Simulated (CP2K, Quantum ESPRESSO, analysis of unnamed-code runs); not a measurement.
## Levels of Sn_Si in SiO2 (P3_121), rung by rung (CP2K)

Question: at which Fermi levels does Sn_Si in SiO2 (P3_121) change its charge, and how much of the answer depends on the basis and the functional? The model is a cell of 72 host atoms with 1 Si taken out and 1 Sn put in.

Method: CP2K Gaussian and plane waves DFT, PBEsol, SR-DZVP basis, GTH potentials; charged supercells in a uniform background, point-charge correction with alignment at far sites; energies and band edges count from a defect-free reference that was run again at each level, in CP2K 2026.2.

### Step 1. Set-up

The cell holds 72 atoms: 23 Si, 48 O and 1 Sn. Cell: a = 9.830 Å, b = 8.513 Å, c = 10.863 Å, α = 90.0°, β = 90.0°, γ = 90.0°. It derives from SiO2 (space group P3_121). Nearest the centre at fractional (0.481, 0.500, 0.665): Sn24 at 0.00 Å, O30 at 1.63 Å, O32 at 1.63 Å, O63 at 1.63 Å, O69 at 1.63 Å, Si57 at 3.04 Å, Si20 at 3.05 Å, Si55 at 3.05 Å.

Known beforehand: the electronic dielectric constant, (2.46, 2.46, 2.49), and the static one, (4.57, 4.57, 4.79), from a response run on this crystal (DFPT, PBEsol, Quantum ESPRESSO) at that run's own cell.

The cell's shortest repeat is 8.5 Å.

The lattice is that of the generated start and is not relaxed at this level, so the cell is under some stress. The defect cells started from host positions that belonged to a slightly different cell and were relaxed from there (far atoms can keep part of that offset, which is not corrected); the defect-free reference was therefore run again, with its atoms relaxed in this cell from the symmetric sites after random displacements of about 0.02 Å, and all energies, band edges, site potentials and the largest displacements by state count from it. The distances above are those of the first positions.

### Step 2. Band edges

Levels are counted from the valence top, which comes from the defect-free supercell, zone centre alone; the energy of the host comes from the defect-free supercell at the defects' own k-points, so that the host's part of the sampling error cancels.

The reference run again (same program, basis, grids and k-point as the defect cells; input and log not shown here) gives a total energy of -23541.482 eV, 0.899 eV below the mismatched cell, a highest filled level at 1.476 eV and a lowest empty one at 8.099 eV on its own zero.

The gap at this level is 6.62 eV. The plane-wave run of the sampling test gives 5.89 eV with the same functional, on its own k-points and positions; whether basis, potentials, k-points or positions make the difference was not traced.

Test of the sampling: at the zone centre alone the host's energy lies under 1 meV an atom above its value on a dense mesh of the primitive cell, both taken in plane waves, close enough for the relaxations.

### Step 3. Relaxing each charge state

Each state starts from the atoms near the defect displaced at random, so that no symmetry of the ideal site is imposed. An odd electron count needs spin polarisation, and the total moment is held fixed to keep the state apart from its neighbours in spin. Charge −1 is shown in full.

Input file defect.inp:

```
&GLOBAL
  PROJECT defect
  RUN_TYPE GEO_OPT
  PRINT_LEVEL LOW
&END GLOBAL
&FORCE_EVAL
  METHOD QS
  &DFT
    BASIS_SET_FILE_NAME BASIS_MOLOPT
    POTENTIAL_FILE_NAME GTH_POTENTIALS
    UKS T
    MULTIPLICITY 2
    CHARGE -1
    &MGRID
      CUTOFF 500
      REL_CUTOFF 45
      NGRIDS 5
    &END MGRID
    &QS
      METHOD GPW
      EPS_DEFAULT 1.0E-10
      EXTRAPOLATION USE_PREV_P
    &END QS
    &SCF
      SCF_GUESS ATOMIC
      EPS_SCF 1.0E-5
      MAX_SCF 150
      ADDED_MOS 16 16
      CHOLESKY OFF
      EPS_EIGVAL 1.0E-7
      &DIAGONALIZATION ON
        ALGORITHM STANDARD
      &END DIAGONALIZATION
      &MIXING ON
        METHOD BROYDEN_MIXING
        ALPHA 0.2
        BETA 1.5
        NBUFFER 8
      &END MIXING
      &SMEAR ON
        METHOD FERMI_DIRAC
        ELECTRONIC_TEMPERATURE [K] 116.045
        FIXED_MAGNETIC_MOMENT 1
      &END SMEAR
    &END SCF
    &XC
      &XC_FUNCTIONAL
        &GGA_X_PBE_SOL
        &END GGA_X_PBE_SOL
        &GGA_C_PBE_SOL
        &END GGA_C_PBE_SOL
      &END XC_FUNCTIONAL
    &END XC
    &PRINT
      &KPOINTS ON
      &END KPOINTS
      &MULLIKEN ON
        &EACH
          QS_SCF 0
          GEO_OPT 0
          CELL_OPT 0
          MD 0
        &END EACH
        ADD_LAST NUMERIC
      &END MULLIKEN
      &MO ON
        ENERGIES T
        OCCUPATION_NUMBERS T
        &EACH
          QS_SCF 0
          GEO_OPT 0
          CELL_OPT 0
          MD 0
        &END EACH
        ADD_LAST NUMERIC
      &END MO
      &E_DENSITY_CUBE ON
        STRIDE 2 2 2
        &EACH
          QS_SCF 0
          GEO_OPT 0
          CELL_OPT 0
          MD 0
        &END EACH
        ADD_LAST NUMERIC
      &END E_DENSITY_CUBE
      &V_HARTREE_CUBE ON
        STRIDE 2 2 2
        &EACH
          QS_SCF 0
          GEO_OPT 0
          CELL_OPT 0
          MD 0
        &END EACH
        ADD_LAST NUMERIC
      &END V_HARTREE_CUBE
    &END PRINT
  &END DFT
  &SUBSYS
    &CELL
      A 9.8299324000 0.0000000000 0.0000000000
      B 0.0000000000 8.5129712000 0.0000000000
      C 0.0000000000 0.0000000000 10.8626022000
      PERIODIC XYZ
    &END CELL
    &COORD
      Si  1.3490129861 2.3044293028 0.0259415667
      Si  3.7539189609 6.5210112443 0.0621830813
      Si  1.3455539861 6.2035273028 3.6282905667
      Si  3.7735729295 1.9577146195 3.5883980615
      Si  2.2813249861 0.0355733028 1.8295735667
      Si  4.7282849861 4.2581953028 1.8286345667
      O   0.4131399861 1.7474973028 4.2041015667
      O   2.8618488667 5.9806180731 4.2543962490
      O   0.8083639861 3.7261913028 0.6076215667
      O   3.2172789861 7.9431663028 0.6019725667
      O   1.3270969861 7.2944023028 2.4098355667
      O   3.7793329861 3.0691723028 2.4094835667
      O   1.3339099861 1.2324703028 1.2586085667
      O   3.7840059861 5.4582083028 1.2594855667
      O   0.8113239861 4.7775493028 3.0464335667
      O   3.2250419861 0.5612353028 3.0557425667
      O   0.4064669861 6.7440453028 4.8507695667
      O   2.8202513621 2.5586017665 4.8294606842
      Si  1.3559166519 2.3261464419 5.4702357749
      Si  3.7883149831 6.5655700056 5.4633308294
      Si  1.3651632804 6.2439568161 9.0491459990
      Si  3.8026292768 1.9982498482 8.9825870315
      Si  2.2786759861 0.0394003028 7.2301075667
      Sn  4.7143746585 4.2941891999 7.2587689710
      O   0.4134089861 1.7515703028 9.6057455667
      O   2.8360123914 5.9459341193 9.6466518450
      O   0.7373800523 3.7036403502 6.0356687032
      O   3.2156180754 7.8971291278 5.9921267245
      O   1.3265539861 7.2964283028 7.8104935667
      O   3.8291811118 3.0801717457 7.8054024588
      O   1.3323029861 1.2386633028 6.6611735667
      O   3.7987324277 5.4395523605 6.7020318070
      O   0.8526472129 4.7930121442 8.4220947696
      O   3.2140900168 0.5545057552 8.4066451761
      O   0.4089659861 6.7421393028 10.2522595667
      O   2.8629463618 2.4780216585 10.2361158566
      Si  6.2677777093 2.3418730952 0.0203103746
      Si  8.6614439861 6.5145433028 0.0311445667
      Si  6.2197549333 6.1609061613 3.6491017030
      Si  8.6663439861 1.9816093028 3.6256465667
      Si  7.1798829861 0.0351293028 1.8274695667
      Si  9.6103179861 4.2498833028 1.8287575667
      O   5.2840457579 1.7383701968 4.2532227822
      O   7.7269679861 5.9675403028 4.2089555667
      O   5.6921386518 3.7486720698 0.6385264180
      O   8.1212119861 7.9401023028 0.6057045667
      O   6.2265129861 7.2930893028 2.4065445667
      O   8.6419489861 3.0726023028 2.4073995667
      O   6.2370719861 1.2356653028 1.2591795667
      O   8.6386859861 5.4249963028 1.2510465667
      O   5.7038884727 4.7457973165 3.0660907859
      O   8.1248449861 0.5556323028 3.0536875667
      O   5.3153924701 6.7995233465 4.8457633915
      O   7.7399194932 2.5374517507 4.9039132169
      Si  6.2507955719 2.3507776745 5.4402853929
      Si  8.6584889861 6.5234203028 5.4293645667
      Si  6.2762508350 6.2214352656 9.0221108216
      Si  8.6654579861 1.9839343028 9.0269505667
      Si  7.1789829861 0.0356643028 7.2291405667
      Si  9.5954779861 4.2599863028 7.2316885667
      O   5.3116941922 1.7857645614 9.6350662978
      O   7.7841537388 5.9545798756 9.6134342704
      O   5.7097534114 3.6960722803 5.9936881665
      O   8.1191469861 7.9472923028 6.0042135667
      O   6.2461261567 7.2795491120 7.7643798969
      O   8.6514626569 3.0357951362 7.8325287678
      O   6.2196864107 1.1969024085 6.6347479027
      O   8.6375008052 5.4674421320 6.6159784433
      O   5.7023553070 4.8172326697 8.4723586387
      O   8.1251519861 0.5573923028 8.4542815667
      O   5.2548022960 6.7655987497 10.2360351504
      O   7.7412589861 2.5305013028 10.2569925667
    &END COORD
    &KIND Si
      BASIS_SET DZVP-MOLOPT-SR-GTH-q4
      POTENTIAL GTH-PBE-q4
    &END KIND
    &KIND O
      BASIS_SET DZVP-MOLOPT-SR-GTH-q6
      POTENTIAL GTH-PBE-q6
    &END KIND
    &KIND Sn
      BASIS_SET DZVP-MOLOPT-SR-GTH-q4
      POTENTIAL GTH-PBE-q4
    &END KIND
    &PRINT
      &ATOMIC_COORDINATES ON
      &END ATOMIC_COORDINATES
      &CELL ON
      &END CELL
    &END PRINT
  &END SUBSYS
  &PRINT
    &FORCES ON
    &END FORCES
  &END PRINT
&END FORCE_EVAL
&MOTION
  &GEO_OPT
    OPTIMIZER BFGS
    MAX_ITER 80
    MAX_FORCE [eV*angstrom^-1] 0.04
    RMS_FORCE [eV*angstrom^-1] 0.04
    MAX_DR 5.0E-2
    RMS_DR 3.0E-2
  &END GEO_OPT
  &PRINT
    &TRAJECTORY ON
    &END TRAJECTORY
    &CELL ON
    &END CELL
    &FORCES ON
    &END FORCES
    &RESTART OFF
    &END RESTART
    &RESTART_HISTORY OFF
    &END RESTART_HISTORY
  &END PRINT
&END MOTION
```

Launch:

```bash
$ OMP_NUM_THREADS=1 cp2k.psmp -i defect.inp -o defect.out
```

Numbers of over 12 decimals in the logs are rounded to 6 here.

The program printed:

```text
CP2K| version string:                                       CP2K version 2026.2
 CP2K| Input file name                                                defect.inp

[...]
GLOBAL| Basis set file name                                        BASIS_MOLOPT
 GLOBAL| Potential file name                                      GTH_POTENTIALS
[...]
GLOBAL| Project name                                                     defect
 GLOBAL| Run type                                                        GEO_OPT
[...]
GLOBAL| Total number of message passing processes                             1
 GLOBAL| Number of threads for this process                                    1
[...]
CELL| Volume [angstrom^3]:                                           909.003532
 CELL| Vector a [angstrom]:       9.830     0.000     0.000   |a| =     9.829932
 CELL| Vector b [angstrom]:       0.000     8.513     0.000   |b| =     8.512971
 CELL| Vector c [angstrom]:       0.000     0.000    10.863   |c| =    10.862602
 CELL| Angle (b,c), alpha [degree]:                                    90.000000
 CELL| Angle (a,c), beta  [degree]:                                    90.000000
 CELL| Angle (a,b), gamma [degree]:                                    90.000000
 CELL| Numerically orthorhombic:                                             YES
 CELL| Periodicity                                                           XYZ

[...]
TOTAL NUMBERS AND MAXIMUM NUMBERS

  Total number of            - Atomic kinds:                                   3
                             - Atoms:                                         72
                             - Shell sets:                                    72
                             - Shells:                                       360
                             - Primitive Cartesian functions:                337
                             - Cartesian basis functions:                   1008
                             - Spherical basis functions:                    936

  Maximum angular momentum of- Orbital basis functions:                        2
                             - Local part of the GTH pseudopotential:          2
                             - Non-local part of the GTH pseudopotential:      4

 MODULE QUICKSTEP: ATOMIC COORDINATES IN ANGSTROM

   Atom Kind Element         X             Y             Z       Z(eff)     Mass
[... as in the input ...]

 SCF PARAMETERS         Density guess:                                    ATOMIC
                        --------------------------------------------------------
                        max_scf:                                             150
                        max_scf_history:                                       0
                        max_diis:                                              4
                        --------------------------------------------------------
                        eps_scf:                                        1.00E-05
                        eps_scf_history:                                0.00E+00
                        eps_diis:                                       1.00E-01
                        eps_eigval:                                     1.00E-07
                        --------------------------------------------------------
                        level_shift [a.u.]:                             0.000000
                        added MOs                                        16   16
                        --------------------------------------------------------
                        Mixing method:                            BROYDEN_MIXING
                                                charge density mixing in g-space
                        --------------------------------------------------------
                        Smear method:                                FERMI_DIRAC
                        Electronic temperature [K]:                        116.0
                        Electronic temperature [a.u.]:                  3.67E-04
                        Accuracy threshold:                             1.00E-10
                        Fixed magnetic moment set to:                        1.0
                        --------------------------------------------------------
                        No outer SCF

 BFGS| Use rational function optimization for step estimation:                NO
 BFGS| Use model Hessian for initial guess:                                  YES
 BFGS| Restart Hessian:                                                       NO
 BFGS| Trust radius:                                                       0.472

[...]
***                     STARTING GEOMETRY OPTIMIZATION                      ***
 ***                                   BFGS                                  ***
[...]
Extrapolation method: initial_guess

 Spin 1

 Number of electrons:                                                        193
 Number of occupied orbitals:                                                193
 Number of molecular orbitals:                                               209

 Spin 2

 Number of electrons:                                                        192
 Number of occupied orbitals:                                                192
[...]
***                    GEOMETRY OPTIMIZATION COMPLETED                      ***
[...]
write_final_structure: Optimization converged, writing XYZ file gladly:
  defect-FINAL-1_18.xyz

 write_final_structure: Optimization converged, writing CIF file gladly:
  defect-FINAL-1_18.cif

 write_final_structure: Done!

                    Reevaluating energy at the minimum

 Extrapolation method: previous_p

 Spin 1

 Number of electrons:                                                        193
 Number of occupied orbitals:                                                193
 Number of molecular orbitals:                                               209

 Spin 2

 Number of electrons:                                                        192
 Number of occupied orbitals:                                                192
 Number of molecular orbitals:                                               208

 Number of orbital functions:                                                936
 Number of independent orbital functions:                                    936

 SCF WAVEFUNCTION OPTIMIZATION

  Step     Update method    Convergence         Total energy    Change
  ------------------------------------------------------------------------------
     1 Broy./Diag. 0.20E+00     0.00002324      -864.2870048850 -8.64E+02
     2 Broy./Diag. 0.20E+00     0.00000510      -864.2870281945 -2.33E-05

  *** SCF run converged in     2 steps ***

  Electronic density on regular grids:       -384.9999999983        0.0000000017
  Core density on regular grids:              383.9999999749       -0.0000000251
  Total charge density on r-space grids:       -1.0000000234
  Total charge density g-space grids:          -1.0000000234

  Overlap energy of the core charge distribution:               6.85339e-07
  Self energy of the core charge distribution:              -2236.652124
  Core Hamiltonian energy:                                    629.966911
  Hartree energy:                                             941.370481
  Exchange-correlation energy:                               -198.972297
  Electronic entropic energy:                                  -0.000000
  Fermi energy:                                                 0.254446

  Total energy:                                              -864.287028
  Total energy (extrapolated to T->0):                       -864.287028

 MO| ALPHA EIGENVALUES AND OCCUPATION NUMBERS
 MO|
 MO|  Index      Eigenvalue [a.u.]        Eigenvalue [eV]             Occupation
 [... lower levels ...]
 MO|    184               0.048941               1.331763               1.000000
 MO|    185               0.052904               1.439597               1.000000
 MO|    186               0.053175               1.446955               1.000000
 MO|    187               0.054146               1.473399               1.000000
 MO|    188               0.057587               1.567021               1.000000
 MO|    189               0.067258               1.830192               1.000000
 MO|    190               0.067793               1.844743               1.000000
 MO|    191               0.071301               1.940209               1.000000
 MO|    192               0.075663               2.058908               1.000000
 MO|    193               0.205987               5.605190               1.000000
[...]
MO| Sum:                                                             193.000000
 MO| E(Fermi):            0.292678 a.u.          7.964184 eV
 MO| Band gap:            0.098409 a.u.          2.677842 eV

 MO| BETA EIGENVALUES AND OCCUPATION NUMBERS
 MO|
 MO|  Index      Eigenvalue [a.u.]        Eigenvalue [eV]             Occupation
 [... lower levels ...]
[...]
MO|    204               0.371878              10.119318               0.000000
 MO|    205               0.377571              10.274237               0.000000
 MO|    206               0.380743              10.360548               0.000000
 MO|    207               0.382418              10.406136               0.000000
 MO|    208               0.384527              10.463502               0.000000
 MO| Sum:                                                             192.000000
 MO| E(Fermi):            0.216213 a.u.          5.883459 eV
 MO| Band gap:            0.149213 a.u.          4.060286 eV

  Integrated spin density:                                          1.0000000000
  Integrated absolute spin density:                                 1.0454071324

 The sum of alpha and beta density is written in Cube    file format to the file:

 defect-ELECTRON_DENSITY-1_18.cube

 The spin density is written in Cube    file format to the file:

 defect-SPIN_DENSITY-1_18.cube

 !-----------------------------------------------------------------------------!
                     Mulliken Population Analysis

 #  Atom  Element  Kind  Atomic population (alpha,beta) Net charge  Spin moment
       1     Si       1         1.570414     1.569670     0.859916     0.000745
       2     Si       1         1.564069     1.562168     0.873763     0.001900
       3     Si       1         1.569646     1.568815     0.861538     0.000831
       4     Si       1         1.564236     1.562497     0.873267     0.001739
       5     Si       1         1.570392     1.568806     0.860802     0.001586
       6     Si       1         1.574376     1.572891     0.852733     0.001485
       7     O        2         3.231042     3.231107    -0.462150    -0.000065
       8     O        2         3.223945     3.222473    -0.446418     0.001471
       9     O        2         3.223421     3.223415    -0.446837     0.000006
      10     O        2         3.220459     3.220729    -0.441188    -0.000271
[...]
68     O        2         3.215468     3.215595    -0.431063    -0.000126
      69     O        2         3.316718     3.236491    -0.553209     0.080227
      70     O        2         3.219548     3.219714    -0.439262    -0.000166
      71     O        2         3.229878     3.229567    -0.459445     0.000311
      72     O        2         3.222587     3.222445    -0.445032     0.000143
 # Total charge and spin      193.000000   192.000000    -1.000000     1.000000

 !-----------------------------------------------------------------------------!

 ENERGY| Total FORCE_EVAL ( QS ) energy [hartree]           -864.287028
```

Wall time 82 min (1 thread of Arm Neoverse V1, shared host); peak memory 2.8 GiB.

The trajectory file begins after the first move, so step 0 below is not the start; the moves count from the displaced start. The last entry is the final structure solved once more.

(Continued in part 2 of 2.)

[Logs are printed without paths, hosts, clocks, repeated set-up lines and the standing remarks that a program may print on its own settings, such as how far it seeks lower states.]

[Hosts, paths, dates, database ids (printed as entryN), source tags and the programs' standing remarks are cut or masked in the printed files.]

[For some hosts the program warned that the k-mesh of the response run may be too coarse for force constants and the static dielectric constant; such warnings are not shown here.]

[Charge tables in the logs are Mulliken or Hirshfeld populations, whose sizes and signs can differ; where basis functions stand at a vacancy, SIESTA counts their charge against the missing atom's valence.]

[In relaxation paths of CP2K, step 0 can be the structure after the first move, since the trajectory file begins there, and the last row can be the final structure solved once more.]

[This study's Quantum ESPRESSO runs used version 7.5.]
